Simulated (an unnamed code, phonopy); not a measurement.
# Quasi-harmonic thermodynamics of Ce (Fm-3m), part 5 of 5

Wanted: α(T), C_P(T) and B(T) of Ce in the quasi-harmonic approximation.

unnamed code; DFT PBEsol, scalar-relativistic, plane waves, PAW (the session's first sound run).

So far. Step 8 (Free-energy fit): The fit gives a volume expansion of 37.9 × 10⁻⁶/K at 300 K, against 37.8 at 298 K from the study itself, whose static fit uses more cells. Step 9 (A new level, relaxed again): The residual pressure is 0.0066 GPa, small enough for phonons.

## (11) The quasi-harmonic study (continued)

Level of this step: DFT LDA, scalar-relativistic, plane waves, PAW (unnamed code).

Quasi-harmonic; a, b, c are the run's own cell vectors. Expansion, by row:

| T (K) | a (Å) | b (Å) | c (Å) | alpha (deg) | beta (deg) | gamma (deg) | cell volume (Å³/cell) | alpha_a (1e-6/K) | alpha_b (1e-6/K) | alpha_c (1e-6/K) | alpha_V (1e-6/K) | C_P (J/mol-atom/K) | C_V (J/mol-atom/K) | S (J/mol-atom/K) | B_T (GPa) | B_S (GPa) | Grueneisen | extrapolation | fit error (1e-6/K) |
| --- | --- | --- | --- | --- | --- | --- | --- | --- | --- | --- | --- | --- | --- | --- | --- | --- | --- | --- | --- |
| 0 | 3.198 | 3.198 | 3.198 | 60 | 60 | 60 | 23.14 | 0 | 0 | 0 | 0 | 0 | 0 | 0 | 57.35 | 57.35 | - | 0 | 0 |
| 50 | 3.199 | 3.199 | 3.199 | 60 | 60 | 60 | 23.14 | 5.98 | 5.98 | 5.98 | 17.94 | 14.69 | 14.67 | 8.749 | 57.28 | 57.33 | 0.976 | 0 | 0.01 |
| 100 | 3.2 | 3.2 | 3.2 | 60 | 60 | 60 | 23.17 | 9.56 | 9.56 | 9.56 | 28.67 | 21.92 | 21.86 | 21.72 | 57.08 | 57.25 | 1.045 | 0 | 0.01 |
| 150 | 3.202 | 3.202 | 3.202 | 60 | 60 | 60 | 23.21 | 10.61 | 10.61 | 10.61 | 31.82 | 24.1 | 23.98 | 31.09 | 56.85 | 57.14 | 1.054 | 0 | 0.01 |
| 200 | 3.203 | 3.203 | 3.203 | 60 | 60 | 60 | 23.25 | 11.1 | 11.1 | 11.1 | 33.29 | 25.13 | 24.96 | 38.18 | 56.6 | 57 | 1.057 | 0 | 0.02 |
| 250 | 3.205 | 3.205 | 3.205 | 60 | 60 | 60 | 23.28 | 11.43 | 11.43 | 11.43 | 34.29 | 25.81 | 25.57 | 43.86 | 56.33 | 56.84 | 1.059 | 0 | 0.02 |
| 298.1 | 3.207 | 3.207 | 3.207 | 60 | 60 | 60 | 23.32 | 11.7 | 11.7 | 11.7 | 35.11 | 26.32 | 26.03 | 48.45 | 56.05 | 56.68 | 1.062 | 0 | 0.02 |
| 300 | 3.207 | 3.207 | 3.207 | 60 | 60 | 60 | 23.33 | 11.71 | 11.71 | 11.71 | 35.14 | 26.34 | 26.05 | 48.62 | 56.04 | 56.67 | 1.062 | 0 | 0.02 |
| 350 | 3.209 | 3.209 | 3.209 | 60 | 60 | 60 | 23.37 | 11.98 | 11.98 | 11.98 | 35.94 | 26.81 | 26.46 | 52.71 | 55.74 | 56.49 | 1.065 | 0 | 0.02 |
| 400 | 3.211 | 3.211 | 3.211 | 60 | 60 | 60 | 23.41 | 12.25 | 12.25 | 12.25 | 36.76 | 27.26 | 26.84 | 56.32 | 55.42 | 56.29 | 1.07 | 0 | 0.02 |
| 450 | 3.213 | 3.213 | 3.213 | 60 | 60 | 60 | 23.45 | 12.54 | 12.54 | 12.54 | 37.61 | 27.7 | 27.2 | 59.56 | 55.08 | 56.08 | 1.075 | 0 | 0.02 |
| 500 | 3.215 | 3.215 | 3.215 | 60 | 60 | 60 | 23.5 | 12.83 | 12.83 | 12.83 | 38.5 | 28.14 | 27.57 | 62.5 | 54.72 | 55.85 | 1.081 | 0 | 0.02 |
| 550 | 3.217 | 3.217 | 3.217 | 60 | 60 | 60 | 23.54 | 13.15 | 13.15 | 13.15 | 39.46 | 28.61 | 27.95 | 65.2 | 54.33 | 55.61 | 1.088 | 0 | 0.02 |
| 600 | 3.219 | 3.219 | 3.219 | 60 | 60 | 60 | 23.59 | 13.49 | 13.49 | 13.49 | 40.48 | 29.09 | 28.34 | 67.71 | 53.92 | 55.36 | 1.094 | 0 | 0.02 |
| 650 | 3.221 | 3.221 | 3.221 | 60 | 60 | 60 | 23.64 | 13.86 | 13.86 | 13.86 | 41.59 | 29.61 | 28.75 | 70.06 | 53.49 | 55.08 | 1.101 | 0 | 0.02 |
| 700 | 3.224 | 3.224 | 3.224 | 60 | 60 | 60 | 23.69 | 14.26 | 14.26 | 14.26 | 42.79 | 30.17 | 29.2 | 72.28 | 53.03 | 54.79 | 1.109 | 0 | 0.02 |
| 750 | 3.226 | 3.226 | 3.226 | 60 | 60 | 60 | 23.74 | 14.7 | 14.7 | 14.7 | 44.1 | 30.77 | 29.67 | 74.38 | 52.53 | 54.47 | 1.116 | 0 | 0.03 |
| 800 | 3.228 | 3.228 | 3.228 | 60 | 60 | 60 | 23.79 | 15.17 | 15.17 | 15.17 | 45.51 | 31.41 | 30.18 | 76.39 | 52.01 | 54.14 | 1.124 | 0 | 0.04 |
| 850 | 3.231 | 3.231 | 3.231 | 60 | 60 | 60 | 23.85 | 15.68 | 15.68 | 15.68 | 47.05 | 32.11 | 30.72 | 78.31 | 51.45 | 53.78 | 1.132 | 0 | 0.04 |
| 900 | 3.233 | 3.233 | 3.233 | 60 | 60 | 60 | 23.91 | 16.24 | 16.24 | 16.24 | 48.72 | 32.86 | 31.29 | 80.17 | 50.85 | 53.39 | 1.14 | 0 | 0.05 |
| 950 | 3.236 | 3.236 | 3.236 | 60 | 60 | 60 | 23.97 | 16.85 | 16.85 | 16.85 | 50.54 | 33.65 | 31.9 | 81.96 | 50.21 | 52.98 | 1.148 | 0 | 0.06 |
| 1000 | 3.239 | 3.239 | 3.239 | 60 | 60 | 60 | 24.03 | 17.5 | 17.5 | 17.5 | 52.5 | 34.5 | 32.53 | 83.71 | 49.53 | 52.54 | 1.157 | 0 | 0.06 |
| 1050 | 3.242 | 3.242 | 3.242 | 60 | 60 | 60 | 24.09 | 18.21 | 18.21 | 18.21 | 54.63 | 35.41 | 33.19 | 85.42 | 48.81 | 52.08 | 1.166 | 0 | 0.07 |
| 1100 | 3.245 | 3.245 | 3.245 | 60 | 60 | 60 | 24.16 | 18.98 | 18.98 | 18.98 | 56.93 | 36.37 | 33.87 | 87.09 | 48.05 | 51.58 | 1.175 | 0 | 0.07 |
| 1150 | 3.248 | 3.248 | 3.248 | 60 | 60 | 60 | 24.23 | 19.81 | 19.81 | 19.81 | 59.42 | 37.38 | 34.58 | 88.72 | 47.23 | 51.05 | 1.184 | 0 | 0.06 |
| 1200 | 3.251 | 3.251 | 3.251 | 60 | 60 | 60 | 24.3 | 20.7 | 20.7 | 20.7 | 62.1 | 38.45 | 35.3 | 90.34 | 46.37 | 50.49 | 1.194 | 0 | 0.05 |

Expansion coefficient against temperature; values in 1e-6/K:

| temperature (K) | volume | principal 1 |
| --- | --- | --- |
| 0 | 0 | 0 |
| 50 | 17.9 | 5.98 |
| 100 | 28.7 | 9.56 |
| 150 | 31.8 | 10.6 |
| 200 | 33.3 | 11.1 |
| 250 | 34.3 | 11.4 |
| 298 | 35.1 | 11.7 |
| 300 | 35.1 | 11.7 |
| 350 | 35.9 | 12.0 |
| 400 | 36.8 | 12.2 |
| 450 | 37.6 | 12.5 |
| 500 | 38.5 | 12.8 |
| 550 | 39.5 | 13.2 |
| 600 | 40.5 | 13.5 |
| 650 | 41.6 | 13.9 |
| 700 | 42.8 | 14.3 |
| 750 | 44.1 | 14.7 |
| 800 | 45.5 | 15.2 |
| 850 | 47.0 | 15.7 |
| 900 | 48.7 | 16.2 |
| 950 | 50.5 | 16.9 |
| 1000 | 52.5 | 17.5 |
| 1050 | 54.6 | 18.2 |
| 1100 | 56.9 | 19.0 |
| 1150 | 59.4 | 19.8 |
| 1200 | 62.1 | 20.7 |

Changing the level of theory (PBEsol → LDA) takes the volume expansion at 298 K from 37.8 to 35.1 × 10⁻⁶/K and B_T from 48.8 to 56.1 GPa.

## (12) Free-energy fit

This step: DFT LDA, scalar-relativistic, plane waves, PAW (phonopy 4.10.0).

This step gave:

```
volume expansion coefficient at 300 K : 35.03 1e-6/K
isothermal bulk modulus at 300 K      : 56.06 GPa
C_P at 300 K                          : 26.45 J/mol-atom/K
Grüneisen parameter at 300 K          : 1.126
```

Table of energy (each curve on its own zero) by volume; values in meV/atom:

| volume (Å³/atom) | static | F at 0 K | F at 300 K | F at 1200 K |
| --- | --- | --- | --- | --- |
| 23.064 | 0 | 0.95 | 3.46 | 15.2 |
| 23.412 | 0.94 | 1.47 | 2.98 | 10.1 |
| 23.966 | 5.96 | 5.9 | 5.86 | 5.67 |
| 24.431 | 13.2 | 12.7 | 11.3 | 5.07 |
| 24.904 | 23.1 | 22.1 | 19.5 | 7.01 |

Phonopy-qha, vinet fit of F(V) at each temperature. Qha vinet, by row:

| T (K) | fitted volume (Å³/atom) | alpha_V (1e-6/K) | B_T (GPa) | C_P (J/mol-atom/K) | Grueneisen |
| --- | --- | --- | --- | --- | --- |
| 100 | 23.17 | 27.44 | 57.13 | 22.16 | 1.023 |
| 150 | 23.21 | 31.44 | 56.89 | 24.39 | 1.075 |
| 200 | 23.25 | 33.09 | 56.63 | 25.34 | 1.094 |
| 250 | 23.29 | 34.15 | 56.35 | 25.95 | 1.11 |
| 300 | 23.33 | 35.03 | 56.06 | 26.45 | 1.126 |
| 350 | 23.37 | 35.86 | 55.75 | 26.89 | 1.143 |
| 400 | 23.41 | 36.68 | 55.43 | 27.32 | 1.161 |
| 450 | 23.45 | 37.53 | 55.1 | 27.75 | 1.18 |
| 500 | 23.5 | 38.42 | 54.74 | 28.18 | 1.201 |
| 550 | 23.54 | 39.37 | 54.37 | 28.64 | 1.223 |
| 600 | 23.59 | 40.39 | 53.97 | 29.12 | 1.247 |
| 650 | 23.64 | 41.49 | 53.54 | 29.63 | 1.272 |
| 700 | 23.69 | 42.69 | 53.07 | 30.19 | 1.3 |
| 750 | 23.74 | 43.99 | 52.58 | 30.78 | 1.329 |
| 800 | 23.79 | 45.41 | 52.05 | 31.43 | 1.361 |
| 850 | 23.85 | 46.95 | 51.48 | 32.12 | 1.395 |
| 900 | 23.9 | 48.64 | 50.87 | 32.86 | 1.431 |
| 950 | 23.96 | 50.47 | 50.22 | 33.66 | 1.469 |
| 1000 | 24.03 | 52.46 | 49.52 | 34.51 | 1.509 |
| 1050 | 24.09 | 54.62 | 48.78 | 35.41 | 1.552 |
| 1100 | 24.16 | 56.96 | 47.99 | 36.37 | 1.596 |
| 1150 | 24.23 | 59.5 | 47.15 | 37.38 | 1.643 |

Table of volume expansion coefficient by temperature; values in 1e-6/K:

| temperature (K) | phonopy-qha, Vinet | unnamed code's own study |
| --- | --- | --- |
| 100 | 27.4 | 28.7 |
| 150 | 31.4 | 31.8 |
| 200 | 33.1 | 33.3 |
| 250 | 34.1 | 34.3 |
| 300 | 35.0 | 35.1 |
| 350 | 35.9 | 35.9 |
| 400 | 36.7 | 36.8 |
| 450 | 37.5 | 37.6 |
| 500 | 38.4 | 38.5 |
| 550 | 39.4 | 39.5 |
| 600 | 40.4 | 40.5 |
| 650 | 41.5 | 41.6 |
| 700 | 42.7 | 42.8 |
| 750 | 44.0 | 44.1 |
| 800 | 45.4 | 45.5 |
| 850 | 47.0 | 47.0 |
| 900 | 48.6 | 48.7 |
| 950 | 50.5 | 50.5 |
| 1000 | 52.5 | 52.5 |
| 1050 | 54.6 | 54.6 |
| 1100 | 57.0 | 56.9 |
| 1150 | 59.5 | 59.4 |

The fit gives a volume expansion of 35.0 × 10⁻⁶/K at 300 K, against 35.1 at 298 K from the study itself, whose static fit uses more cells.

## (13) What came out

| Item | Value |
| --- | --- |
| settings of these figures | LDA, 487.2 eV, k 16×16×16, q 4×4×4 |
| volume expansion coefficient at 298 K | 35.11 1e-6/K |
| C_P at 298 K | 26.32 J/mol-atom/K |
| entropy at 298 K | 48.45 J/mol-atom/K |
| isothermal bulk modulus at 298 K | 56.05 GPa |
| Grüneisen parameter at 298 K | 1.062 |
| volume at 298 K | 23.32 Å³/atom |
| principal linear expansion coefficients at 298 K | 11.7, 11.7, 11.7 1e-6/K |

**Reading.** Near room temperature Ce expands by 35.1 × 10⁻⁶/K in volume by LDA, with C_P = 26.3 J/(mol K) per mole of atoms and B_T = 56.1 GPa. C_P at room temperature is 106 % of the classical 3R an atom. In this metal the study includes the electrons' free energy, which adds a term that grows with temperature, so the heat capacities need not level off at 3R. The levels of theory differ by up to 2.7 × 10⁻⁶/K in the volume expansion at 298 K. The PAW files were made for PBE and are used here under another functional, for which the program regenerates the frozen cores. The cell of these runs is 33 % smaller in volume than the database cell, so they may describe another state of the crystal than the one measured. The run has no spin polarisation although the cell holds an element with an open d or f shell; a magnetic state could change the volume and the force constants.

Measured cost: 15 min on 8 threads of Arm Neoverse V2, shared host (unnamed code, DFPT phonons and thermal expansion, LDA, Ce, 1 atom, k-mesh 16×16×16, cutoff 487.2 eV, q-mesh 4×4×4).

[Logs are printed without paths, hosts, clocks, repeated set-up lines and the standing remarks that a program may print on its own settings, such as how far it seeks lower states.]

[Hosts, paths, dates, database ids (printed as entryN), source tags and the programs' standing remarks are cut or masked in the printed files.]

[A step with changed settings may run another functional than the one named; its input shows which.]

[Pressures of single members of a volume series are the stress at the run's cutoff; with an incomplete basis they can lie off −dE/dV of the same runs, and they are not shown converged.]
